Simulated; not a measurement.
# From PBE to G0W0: BiOBr (P4/nmm)

Wanted: the gap of BiOBr (P4/nmm) with a many-body correction, and the time that it takes.

Calculated with an electronic-structure code; PBE, then G0W0 on it, plane waves, PAW.

The database entry behind the starting cell differs from later determinations by our own check (0.1 to 0.3 % short, probably kX units), so it need not match the best structure at ambient conditions.

## 1. Set-up

It takes space group P4/nmm (No. 129, tetragonal). The conventional cell has a = 3.916 Å, b = 3.916 Å, c = 8.077 Å, α = 90.00°, β = 90.00°, γ = 90.00°. Bi has 4 O at 2.32 Å and 4 Br at 3.18 Å nearest. Nearest to Br lie 4 Bi at 3.18 Å. O has 4 Bi at 2.32 Å nearest. Farther neighbours and most contacts between anions are not listed.

The cell and positions come from the Crystallography Open Database and are kept as given unless a step says otherwise. Spin-orbit coupling is left out unless a step names it. The default PAW set here is soft_2. Its files were made with PBE.

## 2. The PBE band structure

Levels along a band path and on the mesh show where this functional puts the band edges.

This step: DFT, PBE, plane waves, PAW.

input.yaml

```yaml
crystal:
  lattice:
    - [3.916, 0.0, 0.0]
    - [0.0, 3.916, 0.0]
    - [0.0, 0.0, 8.077]
  atoms:
    - { symbol: Bi, position: [0.0, 0.5, 0.154] }
    - { symbol: Bi, position: [0.5, 0.0, 0.846] }
    - { symbol: Br, position: [0.0, 0.5, 0.653] }
    - { symbol: Br, position: [0.5, 0.0, 0.347] }
    - { symbol: O, position: [0.0, 0.0, 0.0] }
    - { symbol: O, position: [0.5, 0.5, 0.0] }
kpoints:
  mp_grid: { grid: [6, 6, 4] }
  band_path:
    path:
      - [[0.0, 0.0, 0.0], [0.0, 0.5, 0.0], [0.5, 0.5, 0.0], [0.0, 0.0, 0.0], [0.0, 0.0, 0.5], [0.0, 0.5, 0.5], [0.5, 0.5, 0.5], [0.0, 0.0, 0.5]]
      - [[0.0, 0.5, 0.0], [0.0, 0.5, 0.5]]
      - [[0.5, 0.5, 0.0], [0.5, 0.5, 0.5]]
    npoints: 10
hamiltonian:
  xc: pbe
scf:
  occupations: { method: fermi_dirac, width: 0.02 }
  n_extra_bands: 6
output:
  forces: true
  stress: true
  eigenvalues: true
  write_density: true
  write_potential: true
  elf: true
  volumetric_format: npy
```

The run is started by

```console
$ dft run input.yaml --threads 3 --pin off --max-ram 64512MiB --backend cuda --events-out ev --progress --plain --runs-dir out --devices 1 --max-vram 24GiB  # rebuilt from the run's record
```

Numbers of over 12 decimals in the logs are rounded to 6 here.

Log:

```text
scf.n_extra_bands = 6 over 28 filled bands (N_el = 56.0): the run solves 34 bands
GPUs: using 1 of 1 available (devices: 1).
Engine: dft, x86_64-unknown-linux-gnu
Pseudopotentials: kind: paw
Pseudopotential: Bi, paw, valence charge 15, recommended cutoff 420 eV (normal), Bi.paw
Pseudopotential: Br, paw, valence charge 7, recommended cutoff 420 eV (normal), Br.paw
Pseudopotential: O, paw, valence charge 6, recommended cutoff 420 eV (normal), O.paw
Functional definition: PBE
  parameter kappa = 0.804
  parameter beta = 0.066725
  exchange = pbe_x(kappa = kappa, mu = beta*pi^2/3)
  correlation = pbe_c(beta = beta)
device memory: the entry about to start is reckoned to put 1.8 GiB on a device that reports 69.3 GiB free (of which the cap on the GPU budget leaves the run 24.0 GiB)
GPU FFT provider: cuFFT
GPU libraries: cuBLAS 13.8.1, cuFFT 12.4.0, cuSOLVER 12.3.2
Crystal: 6 atoms, lattice volume = 123.861 Å³
Basis set: ecut = 420 eV, 2419 PW (Γ), exchange–correlation on 54×54×108 points (8 copies of the dense FFT grid, shifted against one another)
Bands: 34, of which v1, the nominal top of the filled ones, is band 28 counted from 1 (27 counted from 0)
Symmetry: 16 space group operations
Space group: P4/nmm (ITA 129), of the structure as read, at distance tolerance 5.0e-5 Å
k-points: 30 of 144
Non-local potential: Bi, projectors of the file, l = 0: 2, l = 1: 2, l = 2: 2, l = 3: 2
Non-local potential: Br, projectors of the file, l = 0: 2, l = 1: 2, l = 2: 2
Non-local potential: O, projectors of the file, l = 0: 2, l = 1: 2, l = 2: 1
PAW form: soft (Blöchl's): semilocal exchange-correlation on the pseudo side does not see the compensation charge
PAW one-centre angular grid: Bi, 590 points (default); XC on 64 Gauss nodes
PAW one-centre angular grid: Br, 110 points (default); XC on 64 Gauss nodes
PAW one-centre angular grid: O, 110 points (default); XC on 64 Gauss nodes
Initial density: superposition of atomic densities (neutral atoms: chi_scale 0, normalization atom), corrected by the library's trained network
Initial wavefunctions: pseudopotential atomic-orbital guess
GPU buffer pool allocated for 39366 grid points (all kernels)
GPU transforms: local potential and band sums: pruned to the plane-wave sphere, on 27×27×54
Functional: x = pbe(κ = 0.804, μ = 0.219515), c = pbe(β = 0.066725)
SCF iter   1: F=—  HF=-31496.003101 eV  |F-HF|=—  |Δ(HF+E_count)|=         —  Δρ=1.40e-3  dr2=2.50e-3  ethr=1.77e-3  ⟨swp⟩=7.9  Hψ=4729  notcnv=0
preconditioner: auto → Resta (q_TF=auto, 2.390 Å⁻¹)  ε∞=3.3  [insulator: Δε(μ)=2.216 eV  Ē_g=16.485 eV  σ=0.020 eV  W_gap=1.00  n_scr=30 (ndim 8)  ℏωp=25.0 eV  f_vac=0.002  D(μ)=0.00/eV (n_scr^D=0)  ε∞_Penn≈3.3]
SCF iter   2: F=—  HF=-31496.003739 eV  |F-HF|=—  |Δ(HF+E_count)|=   6.38e-4  Δρ=8.13e-4  dr2=1.21e-3  ethr=4.46e-6  ⟨swp⟩=3.4  Hψ=2674  notcnv=0  defer=53
SCF iter   3: F=—  HF=-31496.004228 eV  |F-HF|=—  |Δ(HF+E_count)|=   4.89e-4  Δρ=3.84e-4  dr2=2.79e-4  ethr=2.16e-6  ⟨swp⟩=2.1  Hψ=1573  notcnv=0  defer=53
SCF iter   4: F=—  HF=-31496.004155 eV  |F-HF|=—  |Δ(HF+E_count)|=   7.29e-5  Δρ=1.20e-4  dr2=2.33e-5  ethr=4.98e-7  ⟨swp⟩=2.1  Hψ=1175  notcnv=0  defer=53
SCF iter   5: F=—  HF=-31496.004311 eV  |F-HF|=—  |Δ(HF+E_count)|=   1.55e-4  Δρ=2.62e-5  dr2=1.64e-6  ethr=4.17e-8  ⟨swp⟩=2.5  Hψ=1413  notcnv=0  defer=60
SCF iter   6: F=-31496.004310 eV  HF=-31496.004310 eV  |F-HF|=4.28e-8  |Δ(HF+E_count)|=   1.13e-7  Δρ=6.05e-6  dr2=5.73e-8  ethr=1.79e-10  ⟨swp⟩=17.5  Hψ=12338  notcnv=0
SCF 1 converged in 6 iterations: F = -31496.004310 eV  dr2 = 5.73e-8
  greatest PAW one-centre occupation: 0.991 electrons in one spin orbital (limit 2), on the Bi atom at site 0 (counted from 0), in its partial waves of l = 2
device memory: the entry about to start is reckoned to put 4.3 GiB on a device that reports 69.9 GiB free (of which the cap on the GPU budget leaves the run 24.0 GiB)
NSCF: frozen V_eff on 93 k-points, pencils in batches of 32, up to order 152
SCF converged after 6 iterations
Free energy (F): -31496.004310 eV
Harris-Foulkes:  -31496.004310 eV  (|F-HF|=4.28e-8)
Internal energy: -31496.004310 eV  (E = F + TS)
E sigma→0 (E₀):  -31496.004310 eV
Fermi energy:    8.719851 eV
--- Per-component energies (eV) ---
  E_band       = -223.177596
  E_kinetic    = 1220.650269
  E_local      = -5442.221307  (includes V_loc(G=0)·N_el)
  E_nonlocal   = 1365.854251
  E_hartree    = 1993.840212
  E_xc         = -982.151192
  E_vxc        = -687.459914  (∫ρ·V_xc dr)
  E_paw        = -26135.550591  (= ΣΔE_a)
  E_vpaw       = -667.695135  (= ΣTr[D̂ρ^β])
  E_aug_tail   = 0.004049  (compensation charges beyond the density's cutoff)
  E_ewald      = -3516.430001
  E_smearing   = -0.000000  (= −TS)
  E_closure    = 0.000000  (closes the sum)
  Σ components = -31496.004310   (vs F -31496.004310, Δ=0.00e0)
--- Forces (eV/Å), atoms counted from 1 ---
  atom   1  Bi     0.00000000     0.00000000     0.40944985
  atom   2  Bi    -0.00000000     0.00000000    -0.40944985
  atom   3  Br    -0.00000000     0.00000000     0.01350572
  atom   4  Br     0.00000000     0.00000000    -0.01350572
  atom   5  O      0.00000000     0.00000000    -0.00000000
  atom   6  O     -0.00000000     0.00000000     0.00000000
  max |Σ_I F_I| component: 5.55e-17 eV/Å
--- Stress (GPa, compression-positive) ---
        4.002621       0.000000      -0.000000
        0.000000       4.002621       0.000000
       -0.000000       0.000000       3.866616
  P = ⅓ Tr σ = 3.9573 GPa (39.573 kbar)
--- Band table (eV; the first three rows and the last of 30) ---
  k-point 0: bands = [... 24 lower, 6.5541, 6.8246, 6.8246, 6.9305, 10.0053, 10.9294, 12.5988, 12.5988, ... 2 higher]
  k-point 1: bands = [... 24 lower, 6.5845, 7.0036, 7.0036, 7.1903, 9.8811, 10.5825, 12.5129, 12.5129, ... 2 higher]
  k-point 2: bands = [... 24 lower, 6.6783, 7.1246, 7.1246, 7.4413, 9.8105, 10.1785, 12.4304, 12.4304, ... 2 higher]
  k-point 29: bands = [... 24 lower, 6.4756, 6.4756, 6.5902, 6.5902, 11.6550, 11.6550, 12.9826, 12.9826, ... 2 higher]
```

The job ended after 6.2 s (1 × NVIDIA H100 80GB HBM3 (shared by 3 runs) with 3 threads of AMD EPYC 7R13 (Zen 3), shared host; peak memory 1.1 GiB; 6.5 s of CPU time).

This step gave:

```
pressure             : 3.957 GPa
filled bands         : 28
gap                  : 2.167 eV
valence top at       : k = (0.000, 0.400, 0.500)
conduction bottom at : Z
least direct gap     : 2.369 eV
```

Over mesh and path the gap is 2.167 eV, from k = (0.000, 0.400, 0.500) to k = (0.000, 0.000, 0.500). The least direct gap found is 2.369 eV, at k = (0.000, 0.000, 0.500). On the 6×6×4 mesh alone the same run gives 2.226 eV, so that mesh misses an edge of PBE: 2.226 − 2.167 = +0.059 eV.

The electronic bands at the labelled points (eV, zero at the top of the highest nominally filled band):

| point | band 25 | band 26 | band 27 | band 28 | band 29 | band 30 | band 31 | band 32 |
| --- | --- | --- | --- | --- | --- | --- | --- | --- |
| Γ | -1.09 | -0.82 | -0.82 | -0.71 | 2.36 | 3.29 | 4.96 | 4.96 |
| halfway | -0.67 | -0.55 | -0.38 | -0.18 | 3.93 | 4.20 | 4.23 | 4.72 |
| X | -0.59 | -0.59 | -0.16 | -0.16 | 4.34 | 4.34 | 4.88 | 4.88 |
| halfway | -1.00 | -1.00 | -0.98 | -0.98 | 4.00 | 4.00 | 4.96 | 4.96 |
| M | -1.05 | -1.05 | -0.83 | -0.83 | 3.34 | 3.34 | 5.13 | 5.13 |
| halfway | -0.91 | -0.51 | -0.41 | -0.40 | 3.46 | 4.52 | 4.88 | 4.88 |
| Γ | -1.09 | -0.82 | -0.82 | -0.71 | 2.36 | 3.29 | 4.96 | 4.96 |
| halfway | -1.06 | -0.64 | -0.64 | -0.45 | 2.24 | 2.94 | 4.87 | 4.87 |
| Z | -0.97 | -0.52 | -0.52 | -0.20 | 2.17 | 2.53 | 4.79 | 4.79 |
| halfway | -0.93 | -0.54 | -0.47 | -0.24 | 3.69 | 3.99 | 4.80 | 4.82 |
| R | -0.60 | -0.60 | -0.13 | -0.13 | 4.17 | 4.17 | 4.93 | 4.93 |
| halfway | -1.10 | -1.10 | -0.54 | -0.54 | 3.63 | 3.63 | 5.39 | 5.39 |
| A | -1.17 | -1.17 | -1.05 | -1.05 | 4.01 | 4.01 | 5.34 | 5.34 |
| halfway | -1.19 | -1.06 | -0.37 | -0.31 | 3.11 | 4.38 | 5.09 | 5.22 |
| Z | -0.97 | -0.52 | -0.52 | -0.20 | 2.17 | 2.53 | 4.79 | 4.79 |
| jump to X | -0.59 | -0.59 | -0.16 | -0.16 | 4.34 | 4.34 | 4.88 | 4.88 |
| halfway | -0.60 | -0.60 | -0.14 | -0.14 | 4.25 | 4.25 | 4.91 | 4.91 |
| R | -0.60 | -0.60 | -0.13 | -0.13 | 4.17 | 4.17 | 4.93 | 4.93 |
| jump to M | -1.05 | -1.05 | -0.83 | -0.83 | 3.34 | 3.34 | 5.13 | 5.13 |
| halfway | -1.05 | -1.05 | -0.99 | -0.99 | 3.65 | 3.65 | 5.24 | 5.24 |
| A | -1.17 | -1.17 | -1.05 | -1.05 | 4.01 | 4.01 | 5.34 | 5.34 |

Electrostatic potential energy in the ac plane at fractional y = 0.000, with atoms of Bi and Br and O within 0.2 Å of it. With pseudopotentials it is smooth inside the atoms' cores, unlike the true potential.

Ten even steps from '_' (-70 eV) to '@' (14 eV), each cell a mean:
```
--==##@@%%####**##%%%%%%**==
**##%%%%##==::::--++##%%%%##
@@@@@@%%++..______::**%%@@@@
@@@@@@##==________..++%%@@@@
@@@@@@%%**::______--**%%@@@@
@@@@@@%%##++----==**%%@@@@@@
@@@@@@@@%%%%######%%@@@@@@@@
@@@@@@@@@@@@@@@@@@@@@@@@@@@@
@@@@@@@@@@@@@@@@@@@@@@@@@@@@
@@@@@@@@@@@@@@@@@@@@@@@@@@@@
@@@@@@@@@@@@@@@@@@@@@@@@@@@@
@@@@@@@@@@@@@@@@@@@@@@@@@@@@
@@@@@@@@@@@@%%%%%%@@@@@@@@@@
@@@@@@@@%%**==--==##@@@@@@@@
@@@@@@@@**::______--##@@@@@@
@@@@@@@@**..______--##@@@@@@
@@@@@@@@##--..__..==%%@@@@@@
@@@@@@@@%%##++==++%%@@@@@@@@
@@@@@@@@@@@@%%%%@@@@@@@@@@@@
@@@@@@@@@@@@@@@@@@@@@@@@@@@@
@@@@@@@@@@@@@@@@@@@@@@@@@@@@
%%%%@@@@@@@@@@@@@@@@@@@@@@%%
==++%%@@@@@@@@@@@@@@@@@@##++
::==**@@@@@@%%%%%%@@@@%%++--
```
Columns run along a (3.9 Å; values clipped at the 3rd and 97th percentile), rows up along c (8.1 Å). Atoms in or near the plane, at fractional coordinates: Bi at (0.50, 0.85), Br at (0.50, 0.35), O at (0.00, 0.00).

ELF in the ac plane at fractional y = 0.000, with atoms of Bi and Br and O within 0.2 Å of it. It is the smooth field of the valence electrons, not physical close to the nuclei.

Values, 24 rows by 14 columns, each cell a mean:
```
0.60 0.75 0.79 0.52 0.24 0.26 0.35 0.38 0.33 0.23 0.28 0.62 0.81 0.71
0.79 0.78 0.60 0.31 0.28 0.37 0.35 0.32 0.36 0.36 0.26 0.38 0.69 0.79
0.59 0.49 0.29 0.25 0.37 0.29 0.16 0.15 0.18 0.35 0.35 0.24 0.35 0.53
0.16 0.14 0.18 0.33 0.43 0.23 0.14 0.34 0.13 0.32 0.43 0.28 0.15 0.15
0.05 0.07 0.18 0.37 0.48 0.36 0.19 0.14 0.22 0.42 0.47 0.32 0.13 0.06
0.04 0.05 0.14 0.33 0.46 0.49 0.44 0.41 0.45 0.50 0.43 0.27 0.10 0.05
0.04 0.05 0.08 0.20 0.37 0.47 0.50 0.50 0.49 0.44 0.32 0.16 0.06 0.04
0.04 0.04 0.05 0.08 0.16 0.30 0.38 0.40 0.36 0.25 0.13 0.06 0.04 0.04
0.04 0.03 0.03 0.03 0.05 0.08 0.10 0.12 0.10 0.06 0.04 0.03 0.03 0.04
0.03 0.02 0.02 0.02 0.02 0.03 0.03 0.04 0.03 0.03 0.02 0.02 0.02 0.03
0.02 0.01 0.02 0.03 0.08 0.18 0.26 0.29 0.24 0.14 0.06 0.03 0.02 0.01
0.01 0.02 0.05 0.18 0.41 0.63 0.72 0.75 0.71 0.57 0.34 0.13 0.03 0.01
0.02 0.04 0.22 0.51 0.74 0.85 0.88 0.89 0.87 0.82 0.69 0.43 0.13 0.03
0.03 0.11 0.45 0.74 0.85 0.87 0.79 0.73 0.82 0.88 0.83 0.67 0.32 0.07
0.04 0.18 0.58 0.81 0.86 0.61 0.20 0.09 0.28 0.75 0.86 0.76 0.45 0.12
0.05 0.20 0.61 0.82 0.85 0.46 0.05 0.01 0.10 0.65 0.86 0.78 0.47 0.14
0.05 0.17 0.54 0.79 0.86 0.67 0.29 0.16 0.38 0.78 0.86 0.74 0.41 0.12
0.04 0.10 0.35 0.66 0.81 0.86 0.82 0.78 0.83 0.85 0.78 0.58 0.24 0.08
0.04 0.05 0.14 0.36 0.61 0.76 0.80 0.81 0.79 0.72 0.54 0.28 0.10 0.05
0.09 0.07 0.06 0.10 0.24 0.44 0.55 0.58 0.53 0.37 0.19 0.09 0.06 0.08
0.39 0.32 0.18 0.08 0.05 0.09 0.14 0.16 0.13 0.07 0.05 0.10 0.23 0.35
0.76 0.72 0.55 0.29 0.10 0.04 0.03 0.03 0.03 0.05 0.14 0.37 0.63 0.74
0.72 0.78 0.75 0.54 0.22 0.07 0.05 0.05 0.05 0.09 0.30 0.62 0.79 0.76
0.38 0.65 0.80 0.63 0.27 0.13 0.14 0.16 0.14 0.15 0.36 0.71 0.79 0.57
```
Columns run along a (3.9 Å), rows up along c (8.1 Å). Atoms in or near the plane, at fractional coordinates: Bi at (0.50, 0.85), Br at (0.50, 0.35), O at (0.00, 0.00).

(Continued in part 2 of 2.)

[Paths, hosts, dates, memory and timing lines, banners, echoed tables and standing remarks are left out of the program output.]

[Logs are printed without paths, hosts, clocks, repeated set-up lines and the standing remarks that a program may print on its own settings, such as how far it seeks lower states.]

[Runs of the session that timed out or met a known fault of the program may be left out.]

[Cells called generated may have been cut or substituted from an entry of the Crystallography Open Database or the Materials Project.]

[Hosts, paths, dates, database ids (printed as entryN), source tags and the programs' standing remarks are cut or masked in the printed files.]

[Where an RPA ε∞ is given, it is that of the G0W0 mesh and is not shown converged in it. Names of k-points follow the symmetry that the program found, which can be lower than the space group named. Band edges on a path are those of the sampled points; other points can move an edge, and change direct to indirect where valleys lie close.]

[Hybrid gaps are those of their k-mesh and are not shown converged in it.]
